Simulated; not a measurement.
# TiFe (Pm-3m): vibrational entropy S against temperature, fitted and tested on a withheld row

System: TiFe (Pm-3m), 1 Ti and 1 Fe in the cell. Cell as run: a = 2.916, b = 2.916, c = 2.916 Å, angles 90.0, 90.0, 90.0°, 2 atoms. From the study “TiFe (Pm-3m): phonons and vibrational spectra”.

Method: DFT PBEsol, scalar-relativistic, plane waves, PAW; PAW set soft_1. Settings shared by all rows: cutoff 420 eV, 16×16×16 k-mesh, 4×4×4 q-mesh, Methfessel-Paxton occupations, smearing width 0.2 eV, PAW set soft 1. This run has no spin polarisation, although Fe can carry a moment. The phonon runs are without spin polarisation, although Fe often carries a moment. These are harmonic frequencies at zero temperature: anharmonic shifts, linewidths and thermal expansion are left out.

Harmonic thermodynamic functions per atom, from the density of states. Interpolated from a 4×4×4 q mesh.

The table, with one value held back:

```tsv
temperature (K)	vibrational entropy S (J/mol-atom/K)
0	0.00
50	0.64
100	4.62
200	15.21
300	23.71
400	30.28
500	35.56
600	?
700	43.70
800	46.97
900	49.87
1000	52.46
```

What vibrational entropy S should the row at temperature = 600 K hold? Fit a suitable law to the other rows.

**Law.** At high temperature the harmonic entropy is S = 3R [ln(T/θ₀) + 1] + b/T², with kθ₀ the geometric mean of ħω, so S − 3R ln T is a straight line in 1/T² (3R = 24.943 J/(mol K), T in K). Only rows from 300 K up are used. In symbols, S − 3R ln T = c0 + c1 (10⁴/T²), with vibrational entropy S in J/mol-atom/K.

**Fit.** Least squares on 7 rows: the means are 0.0388556 for 10⁴/T² and -119.472 for S − 3R ln T; the sums about the means are Sxx = 0.00819644 and Sxy = 0.103693. So c1 = Sxy/Sxx = 12.6509 and c0 = -119.472 − c1 × 0.0388556 = -119.964.

```tsv
temperature (K)	10⁴/T²	S − 3R ln T	computed	fit	computed − fit
300	0.11111	-118.5617	23.71	23.713	-0.003
400	0.0625	-119.1675	30.28	30.274	0.006
500	0.04	-119.4535	35.56	35.555	0.005
700	0.020408	-119.7062	43.70	43.700	0.000
800	0.015625	-119.7669	46.97	46.971	-0.001
900	0.012346	-119.8049	49.87	49.867	0.003
1000	0.01	-119.8429	52.46	52.465	-0.005
```

The intercept is 3R (1 − ln θ₀), so θ₀ = exp(1 − c0/3R) = 333 K, or 232 cm⁻¹.

**Prediction.** At temperature = 600 K, 10⁴/T² = 0.027778, the fit gives S − 3R ln T = -119.6126, so the law predicts 39.949 J/mol-atom/K. The computed value is 39.96 J/mol-atom/K, 0.011 above the prediction (under 0.1 % of it). The row lies between fitted rows, so this is an interpolation.

The run (DFPT phonons, PBEsol, TiFe, 2 atoms, k-mesh 16×16×16, cutoff 420 eV, q-mesh 4×4×4) took 13 min on 4 threads of Arm Neoverse N1, shared host.

[Logs are printed without paths, hosts, clocks, repeated set-up lines and the standing remarks that a program may print on its own settings, such as how far it seeks lower states.]

[Hosts, paths, dates, database ids (printed as entryN), source tags and the programs' standing remarks are cut or masked in the printed files.]
